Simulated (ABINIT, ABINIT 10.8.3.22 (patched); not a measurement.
# RbBr (Pm-3m): RPA correlation energy against the basis

Wanted: RPA correlation energy of RbBr (Pm-3m), with cost.

Calculated with ABINIT 10.8.3.22 (patched build); LDA and many-body steps on it, plane waves.

### Step 1. The structure

It takes space group Pm-3m (No. 221, cubic). Conventional cell: a = 4.126 Å, b = 4.126 Å, c = 4.126 Å, α = 90.00°, β = 90.00°, γ = 90.00°. Rb has 8 Br at 3.57 Å nearest. Nearest to Br lie 8 Rb at 3.57 Å. Farther neighbours and most contacts between anions are not listed.

The cell and positions are those that the Materials Project relaxed with its own functionals (PBE, PBE+U or r2SCAN), kept fixed. This is not the form that RbBr usually takes at ambient conditions.

### Step 2. Empty states on the mesh, 4×4×4 mesh, 237 bands

This step: ABINIT 10.8.3.22 (patched build); DFT, LDA, plane waves, norm-conserving pseudopotentials.

The sums over transitions need many empty states on a uniform mesh; this step solves for them.

Input file run.abi:

```
acell 3*1.0 Angstrom
rprim 
  4.126077300000 0.000000000000 0.000000000000
  0.000000000000 4.126077300000 0.000000000000
  0.000000000000 0.000000000000 4.126077300000
ntypat 2
znucl 37 35
natom 2
typat 1 2
xred 
  0.000000000000 0.000000000000 0.000000000000
  0.500000000000 0.500000000000 0.500000000000
pp_dirpath "pseudos"
pseudos "Rb.upf, Br.upf"
ecut 18
ngkpt 4 4 4
nshiftk 1
shiftk 0 0 0
kptopt 1
chksymbreak 0
iscf -2
irdden 1
istwfk *1
nband 237
nbdbuf 20
tolwfr 1e-09
nstep 60
prtvol 0
indata_prefix "in"
outdata_prefix "out"
tmpdata_prefix "tmp"
```

On the command line:

```sh
> abinit run.abi > log
```

Numbers of over 12 decimals in the logs are rounded to 6 here.

The program printed:

```text
.Version 10.8.3.22 of ABINIT. v10.8.2 released Aug 2026.

 Symmetries : space group Pm -3 m (#221); Bravais cP (primitive cubic)
[... echo of the input left out ...]
== DATASET  1 ==================================================================
-   mpi_nproc: 1, omp_nthreads: -1 (-1 if OMP is not activated)

--- !DatasetInfo
iteration_state: {dtset: 1, }
dimensions: {natom: 2, nkpt: 10, mband: 237, nsppol: 1, nspinor: 1, nspden: 1, mpw: 1750, }
cutoff_energies: {ecut:  18.0, pawecutdg:  -1.0, }
electrons: {nelect:   1.60000000E+01, charge:   0.00000000E+00, occopt:   1.00000000E+00, tsmear:   1.00000000E-02, }

 Real(R)+Recip(G) space primitive vectors, cartesian coordinates (Bohr,Bohr^-1):
 R(1)=  7.7971561  0.0000000  0.0000000  G(1)=  0.1282519  0.0000000  0.0000000
 R(2)=  0.0000000  7.7971561  0.0000000  G(2)=  0.0000000  0.1282519  0.0000000
 R(3)=  0.0000000  0.0000000  7.7971561  G(3)=  0.0000000  0.0000000  0.1282519
 Unit cell volume ucvol=  4.7403312E+02 bohr^3
 Angles (23,13,12)=  9.00000000E+01  9.00000000E+01  9.00000000E+01 degrees

 getcut: wavevector=  0.0000  0.0000  0.0000  ngfft=  30  30  30
         ecut(hartree)=     18.000   => boxcut(ratio)=   2.01458

--- Pseudopotential description ------------------------------------------------
- Rb Generated using ONCVPSP code by D. R. Hamann
- 37.00000   9.00000  180309                  znucl, zion, pspdat
12 -1012 2 -1 2226                            pspcod,pspxc,lmax,lloc,mmax
     nproj     2     2     2
  pspatm : epsatm=   34.43095479
         --- l  ekb(1:nproj) -->
             0    9.016699   -0.508289
             1    3.217695   -0.387021
             2    1.152608   -1.054299
 pspatm: atomic psp has been read  and splines computed

- Br Generated using ONCVPSP code by D. R. Hamann
- 35.00000   7.00000  180309                  znucl, zion, pspdat
12 -1012 2 -1 1084                            pspcod,pspxc,lmax,lloc,mmax
     nproj     2     2     2
  pspatm : epsatm=   10.24179696
         --- l  ekb(1:nproj) -->
[...]
pspatm: atomic psp has been read  and splines computed

--------------------------------------------------------------------------------

================================================================================
 prteigrs : about to open file out_EIG
 Non-SCF case, kpt    1 (  0.00000  0.00000  0.00000), residuals and eigenvalues=
  1.40E-10  2.94E-10  1.96E-10  3.22E-10  7.33E-10  6.42E-11  2.15E-10  8.12E-10
  5.24E-10  8.71E-11  3.57E-10  1.88E-10  2.12E-10  6.07E-10  7.10E-11  3.54E-10
  1.32E-10  2.60E-10  4.26E-10  9.54E-11  2.56E-10  7.05E-10  7.22E-11  6.38E-10
[...]
1.38E-04  5.17E-04  9.21E-05  4.29E-04  9.02E-04
 -9.2222E-01 -4.6889E-01 -3.3326E-01 -3.3326E-01 -3.3326E-01 -8.1143E-03
 -8.1143E-03 -8.1143E-03  1.3270E-01  1.9317E-01  1.9317E-01  3.5873E-01
  3.5873E-01  3.5873E-01  4.5960E-01  4.5960E-01  5.2619E-01  5.2619E-01
[...]
4.2087E+00  4.2264E+00  4.2264E+00  4.2264E+00  4.3314E+00  4.3314E+00
  4.3742E+00  4.3747E+00  4.3758E+00  4.3769E+00  4.3771E+00  4.3778E+00
[...]
prteigrs : prtvol=0 or 1, do not print more k-points.

--- !ResultsGS
iteration_state: {dtset: 1, }
comment   : Summary of ground state results
lattice_vectors:
- [  7.7971561,   0.0000000,   0.0000000, ]
- [  0.0000000,   7.7971561,   0.0000000, ]
- [  0.0000000,   0.0000000,   7.7971561, ]
lattice_lengths: [   7.79716,    7.79716,    7.79716, ]
lattice_angles: [ 90.000,  90.000,  90.000, ] # degrees, (23, 13, 12)
lattice_volume:   4.7403312E+02
convergence: {deltae:  0.000E+00, res2:  0.000E+00, residm:  9.933E-10, diffor:  0.000E+00, }
etotal    :  -4.30166251E+01
entropy   :   0.00000000E+00
fermie    :  -2.27857839E-03
cartesian_stress_tensor: null
pressure_GPa: null
xred      :
- [  0.0000E+00,   0.0000E+00,   0.0000E+00, Rb]
- [  5.0000E-01,   5.0000E-01,   5.0000E-01, Br]
cartesian_forces: null
force_length_stats: {min: null, max: null, mean: null, }

 Integrated electronic density in atomic spheres:
 ------------------------------------------------
 Atom  Sphere_radius  Integrated_density
[...]
================================================================================

 ----iterations are completed or convergence reached----

 Mean square residual over all n,k,spin=   42.191E-11; max=  99.335E-11
 reduced coordinates (array xred) for    2 atoms
       0.000000000000      0.000000000000      0.000000000000
       0.500000000000      0.500000000000      0.500000000000

 cartesian coordinates (angstrom) at end:
    1      0.000000     0.000000     0.000000
    2      2.063039     2.063039     2.063039
 length scales=  1.889726125908  1.889726125908  1.889726125908 bohr
              =  1.000000000000  1.000000000000  1.000000000000 angstroms
 prteigrs : about to open file out_EIG
 Eigenvalues (hartree) for nkpt=  10  k points:
 kpt#   1, nband=237, wtk=  0.01563, kpt=  0.0000  0.0000  0.0000 (reduced coord)
[...]
4.16552    4.16869    4.16869    4.16869    4.17495    4.20873    4.20873    4.22643
   4.22643    4.22643    4.33138    4.33141    4.37421    4.37474    4.37579    4.37694
   4.37709    4.37779    4.40025    4.40442    4.41147
 prteigrs : prtvol=0 or 1, do not print more k-points.

== END DATASET(S) ==============================================================
================================================================================

 -outvars: echo values of variables after computation  --------
            nband         237
             nkpt          10
          spgroup         221
 [... the other variables as echoed above ...]

 Calculation completed.
```

Run time: 2.5 min. Hardware: 1 MPI rank of Arm Neoverse V1, shared host; peak memory 0.12 GiB.

Numbers from this step:

| Item | Value |
| --- | --- |
| gap | 3.673 eV |
| k of the valence top | 0.5, 0.5, 0 |
| k of the conduction bottom | 0, 0, 0 |
| least direct gap | 3.832 eV |
| k points computed | 10 |
| lowest point of the top converged band, above the valence top | 112.6706 eV |

On this mesh the gap is 3.673 eV.

The density comes from a self-consistent run that is not shown.

### Step 3. RPA energy: 4×4×4 mesh, 42 bands, screening to 43.5 eV

The RPA dielectric matrix is built and inverted for each q.

This step: RPA screening on LDA, plane waves, norm-conserving pseudopotentials.

run.abi: that of step 2 with these lines changed.

```diff
@@ -20,10 +20,15 @@
 chksymbreak 0
-iscf -2
-irdden 1
 istwfk *1
-nband 237
-nbdbuf 20
-tolwfr 1e-09
-nstep 60
-prtvol 0
+occopt 1
+irdwfk 1
+optdriver 3
+nband 42
+ecuteps 1.6
+inclvkb 2
+awtr 1
+symchi 1
+gwcalctyp 1
+nfreqre 0
+nfreqim 8
+gwrpacorr 1
 indata_prefix "in"
```

On the command line:

```sh
> abinit run.abi > log
```

The program printed:

```text
.Version 10.8.3.22 of ABINIT. v10.8.2 released Aug 2026.

 Symmetries : space group Pm -3 m (#221); Bravais cP (primitive cubic)
[... echo of the input left out ...]
== DATASET  1 ==================================================================
-   mpi_nproc: 1, omp_nthreads: -1 (-1 if OMP is not activated)

--- !DatasetInfo
iteration_state: {dtset: 1, }
dimensions: {natom: 2, nkpt: 10, mband: 42, nsppol: 1, nspinor: 1, nspden: 1, mpw: 1750, }
cutoff_energies: {ecut:  18.0, pawecutdg:  -1.0, }
electrons: {nelect:   1.60000000E+01, charge:   0.00000000E+00, occopt:   1.00000000E+00, tsmear:   1.00000000E-02, }

 SCREENING: Calculation of the susceptibility and dielectric matrices

 Based on a program developped by R.W. Godby, V. Olevano, G. Onida, and L. Reining.
 Incorporated in ABINIT by V. Olevano, G.-M. Rignanese, and M. Torrent.
.Using double precision arithmetic ; gwpc =  8

[... cell and pseudopotentials left out ...]
--------------------------------------------------------------------------------

 ==== K-mesh for the wavefunctions ====
 Number of points in the irreducible wedge :    10
[... list of points left out ...]
 Together with 48 symmetry operations and time-reversal symmetry
 yields    64 points in the full Brillouin Zone.

 ==== Q-mesh for the screening function ====
 Number of points in the irreducible wedge :    10
[... list of points left out ...]
 Together with 48 symmetry operations and time-reversal symmetry
 yields    64 points in the full Brillouin Zone.

 setmesh: FFT mesh size selected  =    20x   20x   20
          total number of points  =         8000

 vcoul_init : cutoff-mode = AUXILIARY_FUNCTION
 q-points for optical limit:   1
     1)      0.000010    0.000020    0.000030

- screening: taking advantage of time-reversal symmetry
- Maximum band index for partially occupied states nbvw = 8
- Remaining bands to be divided among processors   nbcw = 34
- Number of bands treated by each node ~34

 Number of electrons calculated from density =   16.0000; Expected =   16.0000
 average of density, n =  0.033753
 r_s =    1.9196
 omega_plasma =   17.7219 [eV]

 calculating chi0 at frequencies [eV] :
  1    0.000000E+00    0.000000E+00
  2    0.000000E+00    1.343289E+03
  3    0.000000E+00    2.404413E+02
[...]
8    0.000000E+00    3.079585E+00
  9    0.000000E+00    5.512287E-01

--------------------------------------------------------------------------------
  q-point number  1        q = ( 0.000000, 0.000000, 0.000000) [r.l.u.]
--------------------------------------------------------------------------------
[... chi0 elements left out ...]
  [... further frequencies ...]

 For q-point:  0.000010 0.000020 0.000030
  dielectric constant =   2.8804
  dielectric constant without local fields =   3.3855

  Average fulfillment of the sum rule on Im[epsilon] for q-point    1 :     67.54  [%]
[... wings left out ...]
  q-point number  2        q = ( 0.250000, 0.000000, 0.000000) [r.l.u.]
--------------------------------------------------------------------------------
[... chi0 elements left out ...]
  [... further frequencies ...]

  Average fulfillment of the sum rule on Im[epsilon] for q-point    2 :     86.46  [%]

 [... 8 further q-points ...]
```

Elapsed: 11 s, on 1 MPI rank; peak memory 0.12 GiB.

This step gave:

| Property | Result |
| --- | --- |
| ε∞ with local fields, on this mesh, along the program's q direction | 2.880 |
| the same without local fields | 3.385 |
| plasma frequency | 17.72 eV |
| plane waves in the screening matrix | 33 |
| RPA correlation energy | -7.539 eV |

Local fields lower ε∞ by 15 %. On a Γ-centred mesh this coarse the value itself is usually too large, while a short band sum pulls it down.

### Step 4. RPA energy: 4×4×4 mesh, 82 bands, screening to 70.7 eV

run.abi: that of step 3 with these lines changed.

```diff
@@ -24,4 +24,4 @@
 optdriver 3
-nband 42
-ecuteps 1.6
+nband 82
+ecuteps 2.6
 inclvkb 2
```

On the command line:

```sh
> abinit run.abi > log
```

The program printed:

```text
.Version 10.8.3.22 of ABINIT. v10.8.2 released Aug 2026.

 Symmetries : space group Pm -3 m (#221); Bravais cP (primitive cubic)
[... echo of the input left out ...]
== DATASET  1 ==================================================================
-   mpi_nproc: 1, omp_nthreads: -1 (-1 if OMP is not activated)

--- !DatasetInfo
iteration_state: {dtset: 1, }
dimensions: {natom: 2, nkpt: 10, mband: 82, nsppol: 1, nspinor: 1, nspden: 1, mpw: 1750, }
cutoff_energies: {ecut:  18.0, pawecutdg:  -1.0, }
electrons: {nelect:   1.60000000E+01, charge:   0.00000000E+00, occopt:   1.00000000E+00, tsmear:   1.00000000E-02, }

 SCREENING: Calculation of the susceptibility and dielectric matrices

 Based on a program developped by R.W. Godby, V. Olevano, G. Onida, and L. Reining.
 Incorporated in ABINIT by V. Olevano, G.-M. Rignanese, and M. Torrent.
.Using double precision arithmetic ; gwpc =  8

[... cell and pseudopotentials left out ...]
--------------------------------------------------------------------------------

 ==== K-mesh for the wavefunctions ====
 Number of points in the irreducible wedge :    10
[...]
- Number of bands treated by each node ~74

 Number of electrons calculated from density =   16.0000; Expected =   16.0000
 average of density, n =  0.033753
 r_s =    1.9196
 omega_plasma =   17.7219 [eV]

 calculating chi0 at frequencies [eV] :
  1    0.000000E+00    0.000000E+00
  2    0.000000E+00    1.343289E+03
  3    0.000000E+00    2.404413E+02
[...]
8    0.000000E+00    3.079585E+00
  9    0.000000E+00    5.512287E-01

--------------------------------------------------------------------------------
  q-point number  1        q = ( 0.000000, 0.000000, 0.000000) [r.l.u.]
--------------------------------------------------------------------------------
[... chi0 elements left out ...]
  [... further frequencies ...]

 For q-point:  0.000010 0.000020 0.000030
  dielectric constant =   2.8599
  dielectric constant without local fields =   3.3903

  Average fulfillment of the sum rule on Im[epsilon] for q-point    1 :     81.67  [%]
[... wings left out ...]
  q-point number  2        q = ( 0.250000, 0.000000, 0.000000) [r.l.u.]
--------------------------------------------------------------------------------
[... chi0 elements left out ...]
  [... further frequencies ...]

  Average fulfillment of the sum rule on Im[epsilon] for q-point    2 :     92.38  [%]

 [... 8 further q-points ...]
```

It took 46 s on 1 MPI rank; peak memory 0.26 GiB.

Numbers from this step:

```
ε∞ with local fields, on this mesh, along the program's q direction : 2.860
the same without local fields                                       : 3.390
plasma frequency                                                    : 17.72 eV
plane waves in the screening matrix                                 : 93
RPA correlation energy                                              : -12.56 eV
```

### Step 5. RPA energy: 4×4×4 mesh, 144 bands, screening to 108.8 eV

run.abi: that of step 4 with these lines changed.

```diff
@@ -24,4 +24,4 @@
 optdriver 3
-nband 82
-ecuteps 2.6
+nband 144
+ecuteps 4
 inclvkb 2
```

On the command line:

```sh
> abinit run.abi > log
```

The program printed:

```text
.Version 10.8.3.22 of ABINIT. v10.8.2 released Aug 2026.

 Symmetries : space group Pm -3 m (#221); Bravais cP (primitive cubic)
[... echo of the input left out ...]
== DATASET  1 ==================================================================
-   mpi_nproc: 1, omp_nthreads: -1 (-1 if OMP is not activated)

--- !DatasetInfo
iteration_state: {dtset: 1, }
dimensions: {natom: 2, nkpt: 10, mband: 144, nsppol: 1, nspinor: 1, nspden: 1, mpw: 1750, }
cutoff_energies: {ecut:  18.0, pawecutdg:  -1.0, }
[...]
[... chi0 elements left out ...]
  [... further frequencies ...]

 For q-point:  0.000010 0.000020 0.000030
  dielectric constant =   2.8571
  dielectric constant without local fields =   3.3909

  Average fulfillment of the sum rule on Im[epsilon] for q-point    1 :     89.86  [%]
[... wings left out ...]
  q-point number  2        q = ( 0.250000, 0.000000, 0.000000) [r.l.u.]
--------------------------------------------------------------------------------
[... chi0 elements left out ...]
  [... further frequencies ...]

  Average fulfillment of the sum rule on Im[epsilon] for q-point    2 :     95.81  [%]

 [... 8 further q-points ...]
```

Run time: 2.5 min. Hardware: 1 MPI rank; peak memory 0.41 GiB.

Numbers from this step:

```
ε∞ with local fields, on this mesh, along the program's q direction : 2.857
the same without local fields                                       : 3.391
plasma frequency                                                    : 17.72 eV
plane waves in the screening matrix                                 : 179
RPA correlation energy                                              : -15.84 eV
```

### Step 6. RPA energy: 4×4×4 mesh, 217 bands, screening to 144.2 eV

run.abi: that of step 5 with these lines changed.

```diff
@@ -24,4 +24,4 @@
 optdriver 3
-nband 144
-ecuteps 4
+nband 217
+ecuteps 5.3
 inclvkb 2
```

On the command line:

```sh
> abinit run.abi > log
```

The program printed:

```text
.Version 10.8.3.22 of ABINIT. v10.8.2 released Aug 2026.

 Symmetries : space group Pm -3 m (#221); Bravais cP (primitive cubic)
[... echo of the input left out ...]
== DATASET  1 ==================================================================
-   mpi_nproc: 1, omp_nthreads: -1 (-1 if OMP is not activated)

--- !DatasetInfo
iteration_state: {dtset: 1, }
dimensions: {natom: 2, nkpt: 10, mband: 217, nsppol: 1, nspinor: 1, nspden: 1, mpw: 1750, }
cutoff_energies: {ecut:  18.0, pawecutdg:  -1.0, }
[...]
[... chi0 elements left out ...]
  [... further frequencies ...]

 For q-point:  0.000010 0.000020 0.000030
  dielectric constant =   2.8557
  dielectric constant without local fields =   3.3911

  Average fulfillment of the sum rule on Im[epsilon] for q-point    1 :     93.96  [%]
[... wings left out ...]
  q-point number  2        q = ( 0.250000, 0.000000, 0.000000) [r.l.u.]
--------------------------------------------------------------------------------
[... chi0 elements left out ...]
  [... further frequencies ...]

  Average fulfillment of the sum rule on Im[epsilon] for q-point    2 :     97.76  [%]

 [... 8 further q-points ...]
```

Wall time 6.3 min (1 MPI rank); peak memory 0.59 GiB.

Numbers from this step:

| Quantity | Value |
| --- | --- |
| ε∞ with local fields, on this mesh, along the program's q direction | 2.856 |
| the same without local fields | 3.391 |
| plasma frequency | 17.72 eV |
| plane waves in the screening matrix | 257 |
| RPA correlation energy | -17.62 eV |

### Step 7. RPA energy: 4×4×4 mesh, 82 bands, screening to 136.1 eV, 2 frequencies

run.abi: that of step 6 with these lines changed.

```diff
@@ -24,4 +24,4 @@
 optdriver 3
-nband 217
-ecuteps 5.3
+nband 82
+ecuteps 5
 inclvkb 2
@@ -31,3 +31,3 @@
 nfreqre 0
-nfreqim 8
+nfreqim 2
 gwrpacorr 1
```

On the command line:

```sh
> abinit run.abi > log
```

The program printed:

```text
.Version 10.8.3.22 of ABINIT. v10.8.2 released Aug 2026.

 Symmetries : space group Pm -3 m (#221); Bravais cP (primitive cubic)
[... echo of the input left out ...]
== DATASET  1 ==================================================================
-   mpi_nproc: 1, omp_nthreads: -1 (-1 if OMP is not activated)

--- !DatasetInfo
iteration_state: {dtset: 1, }
dimensions: {natom: 2, nkpt: 10, mband: 82, nsppol: 1, nspinor: 1, nspden: 1, mpw: 1750, }
cutoff_energies: {ecut:  18.0, pawecutdg:  -1.0, }
[...]
[... chi0 elements left out ...]
  [... further frequencies ...]

 For q-point:  0.000010 0.000020 0.000030
  dielectric constant =   2.8548
  dielectric constant without local fields =   3.3903

  Average fulfillment of the sum rule on Im[epsilon] for q-point    1 :     78.84  [%]
[... wings left out ...]
  q-point number  2        q = ( 0.250000, 0.000000, 0.000000) [r.l.u.]
--------------------------------------------------------------------------------
[... chi0 elements left out ...]
  [... further frequencies ...]

  Average fulfillment of the sum rule on Im[epsilon] for q-point    2 :     91.22  [%]

 [... 8 further q-points ...]
```

Run time: 62 s. Hardware: 1 MPI rank; peak memory 0.26 GiB.

Numbers from this step:

```yaml
eps_infinity_with_local_fields_on_this_mesh_along_the_program_s_q_direction: 2.855
the_same_without_local_fields: 3.390
plasma_frequency: 17.72 eV
plane_waves_in_the_screening_matrix: 251
rpa_correlation_energy: -14.21 eV
```

### Step 8. The rungs together

Times are wall times on 1 MPI rank of Arm Neoverse V1, shared host, good to a factor of about two.

| bands | cutoff (eV) | plane waves | frequencies | E_c (eV/atom) | time |
| --- | --- | --- | --- | --- | --- |
| 42 | 43.5 | 33 | 8 | -3.769 | 11 s |
| 82 | 70.7 | 93 | 8 | -6.278 | 46 s |
| 144 | 108.8 | 179 | 8 | -7.918 | 2.5 min |
| 217 | 144.2 | 257 | 8 | -8.810 | 6.3 min |
| 82 | 136.1 | 251 | 2 | -7.105 | 62 s |

### Step 9. Results

| Property | Result |
| --- | --- |
| 4×4×4 mesh, 42 bands, screening to 43.5 eV | -3.769 eV/atom |
| 4×4×4 mesh, 82 bands, screening to 70.7 eV | -6.278 eV/atom |
| 4×4×4 mesh, 144 bands, screening to 108.8 eV | -7.918 eV/atom |
| 4×4×4 mesh, 217 bands, screening to 144.2 eV | -8.810 eV/atom |
| limit by the two highest rungs | -10.51 eV/atom |

Rows off the diagonal of bands and cutoff are checks and stay out of the ladder. The energy is still falling: −0.893 eV/atom over the last rung. A line in cutoff^(−3/2) puts the limit near -10.51 eV/atom, 19 % beyond the top rung; the pair below gives -9.72, so the estimate is rough. The value holds the valence electrons of these pseudopotentials alone, on one mesh; differences between structures converge far faster than the total.

[Paths, hosts, dates, memory and timing lines, banners, echoed tables and standing remarks are left out of the program output.]

[Logs are printed without paths, hosts, clocks, repeated set-up lines and the standing remarks that a program may print on its own settings, such as how far it seeks lower states.]

[Runs of the session that timed out or met a known fault of the program may be left out.]

[Hosts, paths, dates, database ids (printed as entryN), source tags and the programs' standing remarks are cut or masked in the printed files.]

[G0W0 gaps are taken among the corrected bands and points alone; a level outside them can change the order at an edge.]

[Where the unnamed code stands beside ABINIT at settings called matched, ABINIT's density can come from a denser mesh and the files from another edition; pairs whose starting gaps differed by over 0.03 eV were left out, so agreement reads better than it is.]
